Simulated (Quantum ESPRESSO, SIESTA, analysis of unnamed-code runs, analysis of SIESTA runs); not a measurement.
# Cu2O (Pn-3m):V_Cu (site 1), a ladder of methods on one cell (SIESTA), part 3 of 3

We place the charge-transition levels of V_Cu (site 1) in Cu2O (Pn-3m) with atom-centred orbitals, then repeat the energies at other levels of method to see what holds. Model: a cell of 72 host atoms with 1 Cu taken out.

SIESTA 5.4.2; SIESTA numerical-orbital DFT, PBEsol, DZP basis, PseudoDojo 0.4.1 potentials converted to PSML; charged supercells in a uniform background, point-charge correction with alignment at far sites.

So far. Step 2 (Band edges): The gap at this level is 0.46 eV. Step 3 (Relaxing each charge state): Against the host's sites the lattice moves most at charge −1 (0.28 Å); the smallest move among the states is 0.22 Å.

In doubt: a PseudoDojo file used here is known to give poor structures and forces, which bears on pressures, cells, forces and phonons.

### 4. Corrections and levels

A charged cell interacts with its images and the background. The point-charge term, screened by the static dielectric constant, takes that out, and the potential far from the defect is aligned with the host's. Chemical potentials: Cu (fcc) and O (O2 molecule), run alike.

By state, in eV; the first energy still holds the atoms taken out or put in:

```csv
charge,moment (μB),"energy over the host, electrons at the valence top",point-charge term,potential shift at far sites,its spread,correction
−1,0,5154.83,0.171,0.020,0.090,0.151
0,1,5155.04,0.000,-,-,0.000
+1,0,5155.33,0.171,-0.108,0.101,0.063
+1,2,5155.39,0.171,-0.103,0.107,0.068
```

Potentials at atomic sites for charge −1, some of the atoms; distances and the model charge refer to the site on which the defect was built:

```csv
atom,distance from that site (Å),potential less the host's (eV),point-charge model (eV)
O35,1.561,2.360,0.432
Cu65,2.897,0.192,0.093
O70,3.512,0.006,0.023
Cu56,4.227,-0.066,-0.035
O15,4.540,0.186,-0.026
Cu46,5.163,-0.088,-0.065
Cu64,5.188,-0.145,-0.065
O69,5.520,0.017,-0.076
Cu38,5.978,-0.097,-0.071
Cu63,6.704,-0.136,-0.093
Cu39,7.926,-0.156,-0.097
```

Over the charge states the far sites scatter by a standard deviation of up to 0.11 eV about the model, a measure of how poorly the alignment is known.

Limit set by the element alone; other compounds of these elements are not counted. Chemical potentials from the elements' reference states: Cu 0.00 eV, O -1.04 eV. Formation energies (Cu-rich), with the Fermi level at the valence top and at the conduction bottom (gap 0.46 eV):

```csv
charge,at valence top (eV),at conduction bottom (eV),correction included (eV)
+1,0.65,1.11,0.06
0,0.30,0.30,0.00
−1,0.25,-0.21,0.15
```

Fermi level (eV), lowest formation energy (eV) and a bar from the least value:
```
     0.00       0.25 ##############################
     0.04       0.21 ###########################
     0.08       0.17 #########################
     0.13       0.12 ######################
     0.17       0.08 ###################
     0.21       0.04 ################
     0.25       0.00 ##############
     0.29      -0.04 ###########
     0.34      -0.09 ########
     0.38      -0.13 #####
     0.42      -0.17 ###
     0.46      -0.21
```

Limit set by the element alone; other compounds of these elements are not counted. Chemical potentials from the elements' reference states: O 0.00 eV, Cu -0.52 eV. Formation energy by charge state (O-rich; gap 0.46 eV):

```csv
charge,at valence top (eV),at conduction bottom (eV),correction included (eV)
+1,0.14,0.60,0.06
0,-0.21,-0.21,0.00
−1,-0.27,-0.73,0.15
```

```
Fermi level (eV)  lowest formation energy (eV)
            0.00                         -0.27
            0.04                         -0.31
            0.08                         -0.35
            0.13                         -0.39
            0.17                         -0.44
            0.21                         -0.48
            0.25                         -0.52
            0.29                         -0.56
            0.34                         -0.60
            0.38                         -0.65
            0.42                         -0.69
            0.46                         -0.73
```

So at this level: (+1/0) at -0.35 eV (-0.29 without the correction) and (0/−1) at -0.06 eV (-0.21 without the correction), in a gap of 0.46 eV. (+1/0) and (0/−1) lie outside the gap, so the charge beyond is not the lowest at any Fermi level in the gap, within the error of the correction. At charge 0, 36 % of the majority spin lies within 4 Å of the centre, against 26 % for an even spread, which points to a carrier spread as in a band; the levels next to it are then no levels of a bound state.

### 5. SIESTA, PBEsol, DZP, energy shift 0.005 Ry, with orbitals at the vacancy, 2×2×2

The k-points change from one point at (¼, ¼, ¼) to 2×2×2 shifted by half a step on the same structures. A defect state disperses through its periodic images, and a carrier in a host band fills it differently at other k-points; both move the energies of the states that hold these electrons.

Contents of defect.fdf:

```
SystemName                      Cu47O24
SystemLabel                     defect
NumberOfSpecies                 3
NumberOfAtoms                   72
%block ChemicalSpeciesLabel
  1   29 Cu
  2    8 O
  3  -29 Cu_ghost
%endblock ChemicalSpeciesLabel
LatticeConstant                 1.0 Ang
%block LatticeVectors
     8.487276000     4.243638000     0.000000000
    -8.487276000     8.487276000     0.000000000
     0.000000000     0.000000000     8.487276000
%endblock LatticeVectors
AtomicCoordinatesFormat         Fractional
%block AtomicCoordinatesAndAtomicSpecies
     0.168815452     0.044122323     0.126641811  1
     0.501292602     0.374740337     0.126963469  1
     0.830561498     0.209674773     0.122527534  1
[... 5 atom lines left out ...]
     0.669676113     0.290234228     0.373106283  1
[... 2 atom lines left out ...]
     0.667132776     0.041552555     0.374826152  1
[... 9 atom lines left out ...]
     0.500040060     0.120954591     0.625532385  1
[... 1 atom line left out ...]
     0.002640423     0.127197230     0.872481465  1
[... 7 atom lines left out ...]
     0.667194908     0.165876818     0.501168219  2
[... 3 atom lines left out ...]
     0.169261767     0.540548149     0.127760426  1
[... 35 atom lines left out ...]
     0.500000078     0.375000020     0.625000059  3
%endblock AtomicCoordinatesAndAtomicSpecies
%block kgrid.MonkhorstPack
    2   0   0  0.50
    0   2   0  0.50
    0   0   2  0.50
%endblock kgrid.MonkhorstPack
XC.Functional                   GGA
XC.Authors                      PBEsol
PAO.BasisSize                   DZP
PAO.EnergyShift                 0.005 Ry
Mesh.Cutoff                     300 Ry
NetCharge                       -1.0
OccupationFunction              FD
ElectronicTemperature           0.01 eV
MaxSCFIterations                150
SCF.MustConverge                true
SCF.Mixer.Method                Pulay
SCF.Mixer.Weight                0.2
SCF.Mixer.History               10
SCF.DM.Tolerance                1.0e-4
SCF.H.Tolerance                 1.0e-3 eV
WriteForces                     true
Charge.Mulliken                 end
SaveRho                         true
SaveElectrostaticPotential      true
Charge.Hirshfeld                end
Charge.Voronoi                  end
```

Command:

```
$ OMP_NUM_THREADS=1 siesta defect.fdf > defect.out
```

The program printed:

```text
Version         : 5.4.2

                           ***********************
                           *  WELCOME TO SIESTA  *
                           ***********************

[...]
reinit: Reading from file defect.fdf

reinit: -----------------------------------------------------------------------
reinit: System Name: Cu47O24
reinit: -----------------------------------------------------------------------
reinit: System Label: defect
reinit: -----------------------------------------------------------------------

initatom: Reading input for the pseudopotentials and atomic orbitals ----------
Species number:   1 Atomic number:   29 Label: Cu
Species number:   2 Atomic number:    8 Label: O
Species number:   3 Atomic number:  -29 Label: Cu_ghost (floating PAOs)

[... pseudopotential checks and orbital generation ...]

prinput: Basis input

PAO.BasisType split

%block ChemicalSpeciesLabel
    1   29 Cu                      # Species index, atomic number, species label
    2    8 O                       # Species index, atomic number, species label
    3  -29 Cu_ghost                # Species index, atomic number, species label
%endblock ChemicalSpeciesLabel

%block PAO.Basis                 # Define Basis set
# WARNING: This information might be incomplete!
Cu                    5                    # Species label, number of l-shells
 n=3   0   1                         # n, l, Nzeta
   2.281
   1.000
 n=4   0   2                         # n, l, Nzeta
   6.817      4.710
   1.000      1.000
 n=3   1   1                         # n, l, Nzeta
   2.547
[...]
4.548      2.614
[...]
O                     2                    # Species label, number of l-shells
[...]
(Free)E + p*V (eV/cell)  -253007.5836
Target enthalpy (eV/cell)  -253000.5255
[...]
siesta: Final energy (eV):
siesta:  Band Struct. =  -35971.099924
siesta:       Kinetic =  118537.578777
siesta:       Hartree =   89986.911486
siesta:         Exch. =  -30408.592026
siesta:         Corr. =   -1810.888799
siesta:   Exch.-corr. =  -32219.480825
siesta:  Ion-electron = -300801.852039
siesta:       Ion-ion = -128503.682916
siesta:         Total = -253000.525517
siesta:         Fermi =      -2.540150
[...]
siesta: Atomic forces (eV/Ang):
siesta:      1   -0.014891    0.024078    0.013914
siesta:      2   -0.009112    0.003657   -0.005336
siesta:      3   -0.015845    0.017195   -0.015559
[...]
siesta:     71   -0.008151   -0.007561    0.002581
siesta:     72   -0.003762   -0.003037    0.000431
siesta: ----------------------------------------
siesta:    Tot    0.002427    0.010709   -0.011718
[...]
siesta: Stress tensor (static) (eV/Ang**3):
siesta:     0.007452    0.000106   -0.000006
siesta:     0.000106    0.007880    0.000061
siesta:    -0.000006    0.000061    0.007758
[...]
siesta: Cell volume =        917.056799 Ang**3
[...]
siesta: Pressure (static):
siesta:                Solid            Molecule  Units
siesta:          -0.00008383         -0.00007884  Ry/Bohr**3
siesta:          -0.00769646         -0.00723846  eV/Ang**3
siesta:         -12.33109424        -11.59728641  kBar
[...]
mulliken: Qtot =     1038.000

Mulliken Atomic Populations:
Atom #   charge [q] valence [e]  Species
     1     0.412979   18.587021  Cu
     2     0.428664   18.571336  Cu
     3     0.418984   18.581016  Cu
[...]
13    -0.876038    6.876038  O
    14    -0.890553    6.890553  O
    15    -0.860046    6.860046  O
[...]
64     0.431716   18.568284  Cu
    65     0.351750   18.648250  Cu
[...]
70    -0.891791    6.891791  O
    71    -0.865947    6.865947  O
    72    19.402743   -0.402743  Cu_ghost
 Total    18.000000

[...]
Job completed
```

On the kept structures the largest force at this level is 0.09 eV/Å, so they are close to rest here too.

At charge 0 and +1 (moment 2 μB) filled and empty levels, counted over both spins and all k-points, touch or overlap: the last carrier shares a level or a band, or the held moment keeps an electron of one spin above an empty level of the other.

By state, in eV; the first energy still holds the atoms taken out or put in:

```csv
charge,moment (μB),"energy over the host, electrons at the valence top",point-charge term,potential shift at far sites,its spread,correction
−1,0,5154.83,0.171,0.020,0.090,0.151
0,1,5155.02,0.000,-,-,0.000
+1,0,5155.26,0.171,-0.110,0.103,0.061
+1,2,5155.38,0.171,-0.098,0.103,0.073
```

Against the first level the gap goes from 0.46 to 0.46 eV, and the level that moves most, (+1/0), from -0.35 to -0.31 eV. Both gaps come from the dense mesh of the unit cell, so this step does not test the gap.

### 6. SIESTA, PBEsol, DZP, energy shift 0.02 Ry, with orbitals at the vacancy, k = ¼

The orbitals' energy shift goes from 0.005 to 0.02 Ry on the same structures. A larger shift confines the orbitals more: the run is cheaper, and the tails that carry anions and vacancy electrons are cut.

defect.fdf: that of step 5 with these lines changed.

```diff
@@ -36,5 +36,5 @@
 %block kgrid.MonkhorstPack
-    2   0   0  0.50
-    0   2   0  0.50
-    0   0   2  0.50
+    1   0   0  0.25
+    0   1   0  0.25
+    0   0   1  0.25
 %endblock kgrid.MonkhorstPack
@@ -43,3 +43,3 @@
 PAO.BasisSize                   DZP
-PAO.EnergyShift                 0.005 Ry
+PAO.EnergyShift                 0.02 Ry
 Mesh.Cutoff                     300 Ry
```

The program printed:

```text
Version         : 5.4.2

                           ***********************
                           *  WELCOME TO SIESTA  *
                           ***********************

[...]
reinit: Reading from file defect.fdf

reinit: -----------------------------------------------------------------------
reinit: System Name: Cu47O24
reinit: -----------------------------------------------------------------------
reinit: System Label: defect
reinit: -----------------------------------------------------------------------

initatom: Reading input for the pseudopotentials and atomic orbitals ----------
Species number:   1 Atomic number:   29 Label: Cu
Species number:   2 Atomic number:    8 Label: O
Species number:   3 Atomic number:  -29 Label: Cu_ghost (floating PAOs)

[... pseudopotential checks and orbital generation ...]

prinput: Basis input

PAO.BasisType split

%block ChemicalSpeciesLabel
    1   29 Cu                      # Species index, atomic number, species label
    2    8 O                       # Species index, atomic number, species label
    3  -29 Cu_ghost                # Species index, atomic number, species label
%endblock ChemicalSpeciesLabel

%block PAO.Basis                 # Define Basis set
# WARNING: This information might be incomplete!
Cu                    5                    # Species label, number of l-shells
 n=3   0   1                         # n, l, Nzeta
   2.026
   1.000
 n=4   0   2                         # n, l, Nzeta
   5.692      4.240
   1.000      1.000
 n=3   1   1                         # n, l, Nzeta
   2.231
[...]
3.582      2.308
[...]
O                     2                    # Species label, number of l-shells
[...]
(Free)E + p*V (eV/cell)  -253015.4040
Target enthalpy (eV/cell)  -252910.6919
[...]
siesta: Final energy (eV):
siesta:  Band Struct. =  -34105.464815
siesta:       Kinetic =  118870.801325
siesta:       Hartree =   90392.962004
siesta:         Exch. =  -30451.272115
siesta:         Corr. =   -1811.047992
siesta:   Exch.-corr. =  -32262.320106
siesta:  Ion-electron = -300022.259336
siesta:       Ion-ion = -129889.875755
siesta:         Total = -252910.691869
siesta:         Fermi =      -0.835307
[...]
siesta: Atomic forces (eV/Ang):
siesta:      1    0.003170    0.002596   -0.027517
siesta:      2   -0.011479   -0.000015    0.001962
siesta:      3   -0.004986   -0.020461    0.001582
[...]
siesta:     71    0.005201    0.001140    0.007834
siesta:     72   -0.004404    0.004676   -0.008445
siesta: ----------------------------------------
siesta:    Tot    0.112733    0.091977    0.005170
[...]
siesta: Stress tensor (static) (eV/Ang**3):
siesta:     0.114247    0.001414    0.000536
siesta:     0.001414    0.114950    0.000410
siesta:     0.000536    0.000410    0.113352
[...]
siesta: Cell volume =        917.056799 Ang**3
[...]
siesta: Pressure (static):
siesta:                Solid            Molecule  Units
siesta:          -0.00124361         -0.00126166  Ry/Bohr**3
siesta:          -0.11418286         -0.11584039  eV/Ang**3
siesta:        -182.94111323       -185.59676903  kBar
[...]
mulliken: Qtot =     1038.000

Mulliken Atomic Populations:
Atom #   charge [q] valence [e]  Species
     1     0.121080   18.878920  Cu
     2     0.134522   18.865478  Cu
     3     0.123908   18.876092  Cu
[...]
13    -0.290864    6.290864  O
    14    -0.294348    6.294348  O
    15    -0.276585    6.276585  O
[...]
64     0.133968   18.866032  Cu
    65     0.113464   18.886536  Cu
[...]
70    -0.296351    6.296351  O
    71    -0.281179    6.281179  O
    72    18.497291    0.502709  Cu_ghost
 Total    18.000000

[...]
Job completed
```

On the kept structures the largest force at this level is 0.31 eV/Å, so they are not at rest here, and a relaxation would lower the states by unlike amounts.

At charge +1 (moment 2 μB) filled and empty levels, counted over both spins and all k-points, touch or overlap: the last carrier shares a level or a band, or the held moment keeps an electron of one spin above an empty level of the other.

The kept cell is not at rest at this level: the host stands at -18 GPa, against -0.2 GPa at the first level, which bears on gap and formation energies.

By state, in eV; the first energy still holds the atoms taken out or put in:

```csv
charge,moment (μB),"energy over the host, electrons at the valence top",point-charge term,potential shift at far sites,its spread,correction
−1,0,5152.97,0.171,-0.001,0.088,0.172
0,1,5153.23,0.000,-,-,0.000
+1,0,5153.50,0.171,-0.132,0.101,0.039
+1,2,5153.57,0.171,-0.128,0.107,0.043
```

Against the first level the gap goes from 0.46 to 0.44 eV, and the level that moves most, (+1/0), from -0.35 to -0.31 eV. At charge 0, 33 % of the majority spin lies within 4 Å of the centre, against 26 % for an even spread, which points to a carrier spread as in a band; the levels next to it are then no levels of a bound state.

### 7. Side by side

Gap and levels in eV, each above its own valence top:

```csv
level of method,gap,(+1/0),(0/−1),runs
"SIESTA, PBEsol, DZP, energy shift 0.005 Ry, with orbitals at the vacancy, k = ¼",0.46,-0.35,-0.06,relaxations
"SIESTA, PBEsol, DZP, energy shift 0.005 Ry, with orbitals at the vacancy, 2×2×2",0.46,-0.31,-0.03,single points
"SIESTA, PBEsol, DZP, energy shift 0.02 Ry, with orbitals at the vacancy, k = ¼",0.44,-0.31,-0.08,single points
```

Values below zero or above the gap of their row lie outside the gap.

Formation energies in eV with the Fermi level at the valence top and the elements as references, each run at its own level:

```csv
level of method,+1,0,−1
"SIESTA, PBEsol, DZP, energy shift 0.005 Ry, with orbitals at the vacancy, k = ¼",0.65,0.30,0.25
"SIESTA, PBEsol, DZP, energy shift 0.005 Ry, with orbitals at the vacancy, 2×2×2",0.59,0.28,0.25
"SIESTA, PBEsol, DZP, energy shift 0.02 Ry, with orbitals at the vacancy, k = ¼",0.25,-0.06,-0.14
```

### 8. What came out

```yaml
gap_of_the_host_siesta_pbesol: 0.46 eV
level_0_minus_1_siesta_pbesol_dzp_energy_shift_0p005_ry_with_orbitals_at_the_vacancy_k: -0.06 eV above the valence top, near a band edge before or after the correction
level_0_minus_1_siesta_pbesol_dzp_energy_shift_0p005_ry_with_orbitals_at_the_vacancy_2x2x2: -0.03 eV above the valence top, near a band edge before or after the correction
```

At the level trusted most (SIESTA, PBEsol, DZP, energy shift 0.005 Ry, with orbitals at the vacancy, 2×2×2) no transition falls inside the gap of 0.46 eV: charge −1 is lowest across it. (+1/0) and (0/−1) reach a band edge before or after the correction; the carrier may then sit in a band, where the point-charge correction doesn't apply and the value depends on how these k-points fill the band, which is not corrected here. Only the charges −1, 0 and +1 were placed; others may be stable too. Keep in mind: the images are only 8.5 Å apart; PBEsol makes the gap too small and tends to spread out bound carriers; where a gas molecule sets a chemical potential or the host's formation energy, its binding is uncorrected.

[Logs are printed without paths, hosts, clocks, repeated set-up lines and the standing remarks that a program may print on its own settings, such as how far it seeks lower states.]

[Hosts, paths, dates, database ids (printed as entryN), source tags and the programs' standing remarks are cut or masked in the printed files.]

[For some hosts the program warned that the k-mesh of the response run may be too coarse for force constants and the static dielectric constant; such warnings are not shown here.]

[Charge tables in the logs are Mulliken or Hirshfeld populations, whose sizes and signs can differ; where basis functions stand at a vacancy, SIESTA counts their charge against the missing atom's valence.]

[In relaxation paths of CP2K, step 0 can be the structure after the first move, since the trajectory file begins there, and the last row can be the final structure solved once more.]

[This study's Quantum ESPRESSO runs used version 7.5.]
